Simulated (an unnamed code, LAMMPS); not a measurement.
**Relaxing Al2O3 with crystalline order left by the classical run (155 atoms)**

How does Al2O3 with crystalline order left by the classical run (155 atoms) relax, and what do bonds, charges and levels look like afterwards?

Main program and level: unnamed code; Kohn-Sham DFT, PBE, PAW (set soft_2), plane waves.

Measured values to set the calculation against. The mean number of oxygen atoms around aluminium in anodized alumina glass was determined from the peak areas of a solid-state aluminium NMR spectrum (“Structure of alumina glass”, 2022, PMC8752723): number of O about Al 4.73.

### 1. Starting point

The cell holds 155 atoms: 62 Al and 93 O. Its edges and angles: a = 11.340 Å, b = 11.340 Å, c = 11.340 Å, α = 90.0°, β = 90.0°, γ = 90.0°. 155 atoms (62 Al, 93 O) placed at random at 3.6 g/cm³, melted at 5000 K for 10 ps at fixed volume with the Morse and Coulomb pair potential with partial charges (Pedone, Malavasi, Menziani, Cormack and Segre, J. Phys. Chem. B 110, 11780 (2006)). Quenched from 5000 K to 300 K at 20 K/ps and fixed volume, held 5 ps, then minimised at fixed cell.

What the set-up can't give: The quench rate of 20 K/ps far exceeds what a furnace or splat quench reaches, so expect more defects and frozen-in strain than in a real sample. The starting topology of bonds comes from the classical model. Sampling is at Γ alone, for a cell whose shortest periodic width is 11 Å.

### 2. How the cell was made

A classical potential supplies the starting structure, since it reaches far longer times than DFT.

This step: classical MD, Morse and Coulomb pair potential with partial charges (Pedone, Malavasi, Menziani, Cormack and Segre, J. Phys. Chem. B 110, 11780 (2006)) (LAMMPS 22 Jul 2025 - Update 4).

File in.lmp:

```
# melt-quench of Al62O93
units metal
atom_style charge
boundary p p p
region box block 0 11.3402 0 11.3402 0 11.3402
create_box 2 box
mass 1 26.9815   # Al
mass 2 15.9990   # O
create_atoms 1 random 62 207889 NULL overlap 1.5 maxtry 2000
create_atoms 2 random 93 207896 NULL overlap 1.5 maxtry 2000
pair_style hybrid/overlay pedone 5.5 coul/long 8.0
pair_coeff * * coul/long
pair_coeff 1 2 pedone 0.361581 1.900442 2.164818 0.9   # Al-O
pair_coeff 2 2 pedone 0.042395 1.379316 3.618701 22   # O-O
set type 1 charge 1.8
set type 2 charge -1.2
kspace_style pppm 1.0e-4
neigh_modify delay 0 every 1 check yes
thermo_style custom step time temp pe press density
thermo_modify norm yes
timestep 0.002
thermo 100
min_style cg
minimize 1e-4 1e-4 200 2000
reset_timestep 0
velocity all create 5000 207890 mom yes dist gaussian
fix lim all nve/limit 0.05
fix lan all langevin 5000 5000 0.2 207891 zero yes
thermo 500
run 1000 post no
unfix lim
unfix lan
thermo 833
fix md all nvt temp 5000 5000 0.2
run 5000 post no
unfix md
thermo 11750
fix md all nvt temp 5000 300 0.2
run 117500 post no
unfix md
thermo 1250
fix md all nvt temp 300 300 0.2
run 2500 post no
unfix md
thermo 100
min_style cg
minimize 0 1e-3 2000 20000
write_dump all custom glass.dump id type xs ys zs modify sort id
```

Command:

```sh
$ lmp -in in.lmp -log none -nocite
```

Numbers of over 12 decimals in the logs are rounded to 6 here.

The program printed:

```text
LAMMPS (22 Jul 2025 - Update 4)
Created orthogonal box = (0 0 0) to (11.3402 11.3402 11.3402)
Created 62 atoms
Created 93 atoms
PPPM initialization ...
  G vector (1/distance) = 0.37865956
  grid = 12 12 12
  estimated relative force accuracy = 7.2540832e-05
   Step          Time           Temp          PotEng         Press         Density
         0   0              0             -2.0210866      1161726.6      3.5989718
        80   0.16           0             -13.537013      27616.295      3.5989718
80 steps with 155 atoms
Minimization stats:
  Stopping criterion = energy tolerance
  Energy initial, next-to-last, final =
     -2.02108657828282   -13.536242141153  -13.5370134518592
  Force two-norm initial, final = 398.42164 1.9112903
  Iterations, force evaluations = 80 107
   Step          Time           Temp          PotEng         Press         Density
[... 12 lines left out ...]
[... 1 line left out ...]
5000 steps with 155 atoms
   Step          Time           Temp          PotEng         Press         Density
[... 12 lines left out ...]
117500 steps with 155 atoms
   Step          Time           Temp          PotEng         Press         Density
[... 2 lines left out ...]
    125000   250            274.24228     -13.649928     -61243.809      3.5989718
    126000   252            297.18143     -13.654037     -69876.376      3.5989718
2500 steps with 155 atoms
   Step          Time           Temp          PotEng         Press         Density
    126000   252            297.18143     -13.654037     -69876.376      3.5989718
    126012   252.024        297.18143     -13.693233     -75455.851      3.5989718
12 steps with 155 atoms
Minimization stats:
  Stopping criterion = linesearch alpha is zero
  Energy initial, next-to-last, final =
     -13.6540372371322  -13.6932334347182  -13.6932334347182
  Force two-norm initial, final = 15.124499 0.57906073
  Iterations, force evaluations = 12 57
```

### 3. Single point at the start

A single point comes first, to see the forces before anything moves.

File input.yaml:

```yaml
crystal:
  lattice:
    - [11.3402, 0.0, 0.0]
    - [0.0, 11.3402, 0.0]
    - [0.0, 0.0, 11.3402]
  atoms:
    - { symbol: Al, position: [0.14992, 0.91733, 0.64173] }
    - { symbol: Al, position: [0.11758, 0.45407, 0.62948] }
    - { symbol: Al, position: [0.52477, 0.10039, 0.45453] }
    - { symbol: Al, position: [0.0481, 0.95574, 0.19074] }
    - { symbol: Al, position: [0.01551, 0.68467, 0.72764] }
    - { symbol: Al, position: [0.50764, 0.74595, 0.2137] }
    - { symbol: Al, position: [0.5402, 0.02211, 0.16465] }
    - { symbol: Al, position: [0.61839, 0.22397, 0.67162] }
    - { symbol: Al, position: [0.6582, 0.05643, 0.89748] }
    - { symbol: Al, position: [0.30605, 0.80214, 0.41548] }
    - { symbol: Al, position: [0.74255, 0.319, 0.86677] }
    - { symbol: Al, position: [0.39366, 0.2715, 0.30729] }
    - { symbol: Al, position: [0.77081, 0.97689, 0.38129] }
    - { symbol: Al, position: [0.8961, 0.69958, 0.28425] }
    - { symbol: Al, position: [0.39322, 0.64316, 0.01572] }
    - { symbol: Al, position: [0.28145, 0.05199, 0.40256] }
    - { symbol: Al, position: [0.91705, 0.01824, 0.70242] }
    - { symbol: Al, position: [0.75116, 0.14762, 0.13069] }
    - { symbol: Al, position: [0.02458, 0.10332, 0.44165] }
    - { symbol: Al, position: [0.53588, 0.47676, 0.17896] }
    - { symbol: Al, position: [0.01915, 0.85085, 0.45319] }
    - { symbol: Al, position: [0.68405, 0.59854, 0.33396] }
    - { symbol: Al, position: [0.5968, 0.54247, 0.55361] }
    - { symbol: Al, position: [0.25447, 0.54626, 0.82935] }
    - { symbol: Al, position: [0.26084, 0.79795, 0.81374] }
    - { symbol: Al, position: [0.91094, 0.608, 0.99558] }
    - { symbol: Al, position: [0.15154, 0.1913, 0.64059] }
    - { symbol: Al, position: [0.37355, 0.53817, 0.35068] }
    - { symbol: Al, position: [0.50381, 0.27991, 0.02943] }
    - { symbol: Al, position: [0.92566, 0.87294, 0.9698] }
    - { symbol: Al, position: [0.6026, 0.80669, 0.97583] }
    - { symbol: Al, position: [0.65337, 0.3241, 0.35754] }
    [... 117 atom lines left out ...]
    - { symbol: O, position: [0.11622, 0.79801, 0.74986] }
    - { symbol: O, position: [0.89752, 0.89328, 0.80843] }
    - { symbol: O, position: [0.24913, 0.91576, 0.92206] }
    - { symbol: O, position: [0.02643, 0.24297, 0.97609] }
    - { symbol: O, position: [0.00182, 0.9506, 0.58314] }
    - { symbol: O, position: [0.86043, 0.10456, 0.40252] }
kpoints:
  mp_grid: { grid: [1, 1, 1] }
hamiltonian:
  xc: pbe
scf:
  occupations: { method: fixed }
output:
  forces: true
```

Command:

```sh
$ dft run input.yaml --threads 4 --pin off --max-ram 8192MiB --backend cpu --events-out ev --progress --plain --runs-dir out
```

The program printed:

```text
Engine: dft, aarch64-unknown-linux-gnu
Pseudopotentials: kind: paw
Pseudopotential: Al, paw, valence charge 3, recommended cutoff 420 eV (normal), Al.paw
Pseudopotential: O, paw, valence charge 6, recommended cutoff 420 eV (normal), O.paw
Functional definition: PBE
  parameter kappa = 0.804
  parameter beta = 0.066725
  exchange = pbe_x(kappa = kappa, mu = beta*pi^2/3)
  correlation = pbe_c(beta = beta)
Crystal: 155 atoms, lattice volume = 1458.351 Å³
Basis set: ecut = 420 eV, 28425 PW (Γ), exchange–correlation on 160×160×160 points (8 copies of the dense FFT grid, shifted against one another)
Bands: 527, of which v1, the nominal top of the filled ones, is band 372 counted from 1 (371 counted from 0)
Symmetry: 1 space group operations
Space group: P1 (ITA 1), of the structure as read, at distance tolerance 1.1e-4 Å
k-points: 1
Non-local potential: Al, projectors of the file, l = 0: 2, l = 1: 2, l = 2: 1
Non-local potential: O, projectors of the file, l = 0: 2, l = 1: 2, l = 2: 1
PAW form: soft (Blöchl's): semilocal exchange-correlation on the pseudo side does not see the compensation charge
PAW one-centre angular grid: Al, 110 points (default); XC on 64 Gauss nodes
PAW one-centre angular grid: O, 110 points (default); XC on 64 Gauss nodes
Initial density: superposition of atomic densities (neutral atoms: chi_scale 0, normalization atom), corrected by the library's trained network
Initial wavefunctions: pseudopotential atomic-orbital guess
Functional: x = pbe(κ = 0.804, μ = 0.219515), c = pbe(β = 0.066725)
SCF iter   1: F=—  HF=-86306.282894 eV  |F-HF|=—  |Δ(HF+E_count)|=         —  Δρ=2.57e-3  dr2=2.13e-1  ethr=1.77e-3  ⟨swp⟩=5.0  Hψ=1694  notcnv=0  defer=152
preconditioner: auto → Resta (q_TF=auto, 2.439 Å⁻¹)  ε∞=3.6  [insulator: Δε(μ)=4.076 eV  Ē_g=16.466 eV  n_scr=364 (ndim 8)  ℏωp=26.5 eV  f_vac=0.000  ε∞_Penn≈3.6]
SCF iter   2: F=—  HF=-86306.241399 eV  |F-HF|=—  |Δ(HF+E_count)|=   4.15e-2  Δρ=1.33e-3  dr2=4.84e-2  ethr=2.86e-5  ⟨swp⟩=3.0  Hψ=687  notcnv=0  defer=153
SCF iter   3: F=—  HF=-86306.237029 eV  |F-HF|=—  |Δ(HF+E_count)|=   4.37e-3  Δρ=5.63e-4  dr2=8.81e-3  ethr=6.50e-6  ⟨swp⟩=3.0  Hψ=662  notcnv=0  defer=114
automatic band count: iteration 3 solves 488 bands in place of 527: the levels show a gap, and the empty bands left out lie too high to hold charge; the band table lists the bands solved (type scf.n_extra_bands for more)
SCF iter   4: F=—  HF=-86306.235499 eV  |F-HF|=—  |Δ(HF+E_count)|=   1.53e-3  Δρ=2.10e-4  dr2=5.40e-4  ethr=1.18e-6  ⟨swp⟩=2.0  Hψ=668  notcnv=0  defer=114
SCF iter   5: F=—  HF=-86306.235488 eV  |F-HF|=—  |Δ(HF+E_count)|=   1.08e-5  Δρ=1.11e-4  dr2=1.32e-4  ethr=7.26e-8  ⟨swp⟩=2.0  Hψ=666  notcnv=0  defer=114
SCF iter   6: F=—  HF=-86306.235473 eV  |F-HF|=—  |Δ(HF+E_count)|=   1.45e-5  Δρ=2.41e-5  dr2=5.92e-6  ethr=1.78e-8  ⟨swp⟩=2.0  Hψ=684  notcnv=0  defer=110
SCF iter   7: F=—  HF=-86306.233595 eV  |F-HF|=—  |Δ(HF+E_count)|=   1.88e-3  Δρ=1.07e-5  dr2=1.03e-6  ethr=7.96e-10  ⟨swp⟩=2.0  Hψ=860  notcnv=0  defer=109
SCF iter   8: F=—  HF=-86306.233595 eV  |F-HF|=—  |Δ(HF+E_count)|=   4.87e-7  Δρ=4.51e-6  dr2=2.18e-7  ethr=1.39e-10  ⟨swp⟩=2.0  Hψ=746  notcnv=0  defer=109
SCF iter   9: F=-86306.233595 eV  HF=-86306.233595 eV  |F-HF|=1.34e-8  |Δ(HF+E_count)|=   1.89e-8  Δρ=1.54e-6  dr2=2.47e-8  ethr=1.34e-11  ⟨swp⟩=4.0  Hψ=1387  notcnv=0
SCF 1 converged in 9 iterations: F = -86306.233595 eV  dr2 = 2.47e-8
  greatest PAW one-centre occupation: 0.866 electrons in one spin orbital (limit 2), on the O atom at site 86 (counted from 0), in its partial waves of l = 0
SCF converged after 9 iterations
Free energy (F): -86306.233595 eV
Harris-Foulkes:  -86306.233595 eV  (|F-HF|=1.34e-8)
Internal energy: -86306.233595 eV  (E = F + TS)
E sigma→0 (E₀):  -86306.233595 eV
Fermi energy:    7.365368 eV
--- Per-component energies (eV) ---
  E_band       = 175.862874
  E_kinetic    = 18253.799094
  E_local      = -33555.701805  (includes V_loc(G=0)·N_el)
  E_nonlocal   = 5051.095027
  E_hartree    = 12401.595276
  E_xc         = -9474.479833
  E_vxc        = -10752.300002  (∫ρ·V_xc dr)
  E_paw        = -43744.744023  (= ΣΔE_a)
  E_vpaw       = -3624.449148  (= ΣTr[D̂ρ^β])
  E_aug_tail   = 0.235114  (compensation charges beyond the density's cutoff)
  E_ewald      = -35238.032445
  E_smearing   = -0.000000  (= −TS)
  E_closure    = 0.000000  (closes the sum)
  Σ components = -86306.233595   (vs F -86306.233595, Δ=0.00e0)
--- Forces (eV/Å), atoms counted from 1 ---
  atom   1  Al    -0.00105290     0.19670980     0.07341369
  atom   2  Al    -0.07274423    -0.00320979    -0.00349098
  atom   3  Al    -0.13071312     0.02940896     0.14728108
  atom   4  Al    -0.18860967     0.24851488    -0.00990287
  atom   5  Al    -0.21968201    -0.41145356    -0.49354834
  atom   6  Al    -0.26582893    -0.24949082    -0.02568618
  atom   7  Al    -0.17925271     0.11984871     0.03347564
  atom   8  Al     0.87736834    -0.05330551     0.00898333
  atom   9  Al     0.26365871     0.35014353    -0.14547760
  atom  10  Al     0.45087240    -0.57174387    -0.02639795
  atom  11  Al     0.16872624    -0.00220939    -0.23652797
  atom  12  Al     0.11037946    -0.36363744     0.21978428
  atom  13  Al    -0.23391269    -0.31600052     0.36574659
  atom  14  Al    -0.43878167     0.40851994     0.22965198
[...]
atom 154  O      0.16235101     0.20934900    -0.36244606
  atom 155  O      0.80155856     0.32553867    -0.86295989
  max |Σ_I F_I| component: 1.51e-4 eV/Å
```

The job ended after 16 s (4 threads of Arm Neoverse V2, shared host; peak memory 2 GiB).

Reading the cycles: dr2 is the Hartree energy of the density residual (eV), the measure of convergence; HF is the Harris–Foulkes estimate of the energy, which meets the free energy F at convergence.

The run gave:

```
free energy            : -86306.2336 eV
free energy per atom   : -556.8144 eV/atom
SCF cycles             : 9
r.m.s. force component : 0.4062 eV/Å
longest force          : 1.618 eV/Å
Fermi energy           : 7.365 eV
```

The r.m.s. force component of 0.41 eV/Å sets the starting point.

Neighbours are counted within 2.49 Å (O-Al).

Length of the force by element and coordination:

```
element  coordination  atoms  mean length of the force (eV/Å)  spread   least   most
     Al           all     62                            0.475   0.189  0.0729  0.966
     Al             4     15                            0.567   0.203   0.290  0.966
     Al             5     21                            0.463   0.205  0.0729  0.879
     Al             6     26                            0.432   0.143   0.127  0.710
      O           all     93                            0.749   0.300   0.166   1.62
      O             3     52                            0.720   0.245   0.241   1.34
      O             4     40                            0.792   0.358   0.166   1.62
      O             5      1                            0.542       0   0.542  0.542
```

### 4. Relaxation

The atoms are relaxed in the fixed cell, aiming at the force tolerance of the input.

Changes to input.yaml since step 3:

```diff
@@ -15 +15,4 @@
   forces: true
+relax:
+  f_tol: 0.05
+  max_steps: 120
```

The program printed:

```text
[...]
Crystal: 155 atoms, lattice volume = 1458.351 Å³
Basis set: ecut = 420 eV, 28425 PW (Γ), exchange–correlation on 160×160×160 points (8 copies of the dense FFT grid, shifted against one another)
Bands: 527, of which v1, the nominal top of the filled ones, is band 372 counted from 1 (371 counted from 0)
Symmetry: 1 space group operations
[...]
k-points: 1
[...]
SCF iter   1: F=—  HF=-86306.282894 eV  |F-HF|=—  |Δ(HF+E_count)|=         —  Δρ=2.57e-3  dr2=2.13e-1  ethr=1.77e-3  ⟨swp⟩=5.0  Hψ=1694  notcnv=0  defer=152
[...]
SCF iter   6: F=-86306.233593 eV  HF=-86306.233593 eV  |F-HF|=2.33e-7  |Δ(HF+E_count)|=   2.02e-5  Δρ=2.39e-5  dr2=5.85e-6  ethr=8.40e-9  ⟨swp⟩=2.0  Hψ=1546  notcnv=0
SCF 1 converged in 6 iterations: F = -86306.233593 eV  dr2 = 5.85e-6
[...]
relax step   1: F+E_penalty+E_count = -86306.23359317 eV  Δ(F+E_penalty+E_count) = +0.000e0 eV  max|allowed force component| = 1.371e0 eV/Å  Δτ_max = 0.0000 Å  (6 SCF iters, dr2 threshold 6.25e-5 eV, accepted)
[...]
relax step   2: F+E_penalty+E_count = -86307.53809990 eV  Δ(F+E_penalty+E_count) = -1.305e0 eV  max|allowed force component| = 7.177e-1 eV/Å  Δτ_max = 0.0454 Å  (5 SCF iters, dr2 threshold 1.00e-4 eV, accepted)
[...]
relax step   3: F+E_penalty+E_count = -86309.00533753 eV  Δ(F+E_penalty+E_count) = -1.467e0 eV  max|allowed force component| = 2.035e-1 eV/Å  Δτ_max = 0.2000 Å  (7 SCF iters, dr2 threshold 3.22e-5 eV, accepted)
[...]
relax step   4: F+E_penalty+E_count = -86309.09259070 eV  Δ(F+E_penalty+E_count) = -8.725e-2 eV  max|allowed force component| = 7.094e-2 eV/Å  Δτ_max = 0.2000 Å  (7 SCF iters, dr2 threshold 3.33e-6 eV, accepted)
[...]
relax step   5: F+E_penalty+E_count = -86309.10430610 eV  Δ(F+E_penalty+E_count) = -1.172e-2 eV  max|allowed force component| = 2.736e-2 eV/Å  Δτ_max = 0.0598 Å  (8 SCF iters, accepted)
SCF converged after 8 iterations
Free energy (F): -86309.104306 eV
[...]
Internal energy: -86309.104306 eV  (E = F + TS)
E sigma→0 (E₀):  -86309.104306 eV
Fermi energy:    7.348066 eV
[...]
--- Forces (eV/Å), atoms counted from 1 ---
  atom   1  Al     0.00144218     0.00063086    -0.00717027
  atom   2  Al     0.01986385     0.00764873    -0.00160582
  atom   3  Al     0.00045491    -0.00285274    -0.00327090
  atom   4  Al     0.01687016    -0.01715657    -0.00152507
  atom   5  Al     0.00116330     0.00358974    -0.00143098
  atom   6  Al    -0.00468072     0.01157823    -0.00007715
  atom   7  Al     0.00154247    -0.00580517    -0.00382993
  atom   8  Al    -0.00849580    -0.01083165     0.00531597
  atom   9  Al    -0.01267453    -0.00264999     0.01034124
  atom  10  Al    -0.00349317     0.00116245    -0.00359610
  atom  11  Al     0.00275664    -0.00092262    -0.01352981
  atom  12  Al    -0.01190865    -0.01313708    -0.00313173
  atom  13  Al    -0.00027407     0.00288418    -0.00588114
  atom  14  Al    -0.00182939     0.00602971    -0.00359033
[...]
atom 154  O     -0.00621229     0.00483764     0.01069589
  atom 155  O      0.00039452    -0.00136541     0.00361066
  max |Σ_I F_I| component: 3.99e-5 eV/Å
--- Relaxed structure (5 steps of the walk, 5 accepted, 0 SCFs on fresh bases) ---
  F+E_penalty+E_count = -86309.10430610 eV   max|allowed force component| = 2.736e-2 eV/Å
  atoms:
    - { symbol: Al, position: [0.149033, 0.922139, 0.636079] }
    - { symbol: Al, position: [0.117590, 0.451062, 0.625160] }
    - { symbol: Al, position: [0.526815, 0.093288, 0.457455] }
    - { symbol: Al, position: [0.040333, 0.967411, 0.187738] }
[...]
- { symbol: O, position: [0.858522, 0.102038, 0.399090] }
```

Wall time 64 s (4 threads); peak memory 2 GiB.

Relaxation path:

```
step  energy less that of the first step (eV)  largest force component (eV/Å)
   1                                   0.0000                          1.3708
   2                                  -1.3045                          0.7177
   3                                  -2.7717                          0.2035
   4                                  -2.8590                          0.0709
   5                                  -2.8707                          0.0274
```

The atoms that moved most (Å):

```
atom      dx      dy      dz  length
Al11   0.174  -0.180  -0.220   0.333
O113  -0.084   0.247   0.012   0.261
Al36   0.076  -0.098  -0.208   0.242
 O90   0.093  -0.185  -0.089   0.225
O112   0.165   0.132   0.063   0.220
O121  -0.046  -0.209  -0.016   0.214
Al12   0.130  -0.132  -0.071   0.198
O114   0.052  -0.157  -0.086   0.186
```

The relaxation changed the energy by -18.5 meV/atom, and atoms moved by 0.12 Å r.m.s., 0.33 Å at most.

(Continued in part 2 of 2.)

[Logs are printed without paths, hosts, clocks, repeated set-up lines and the standing remarks that a program may print on its own settings, such as how far it seeks lower states.]

[Hosts, paths, dates, database ids (printed as entryN), source tags and the programs' standing remarks are cut or masked in the printed files.]
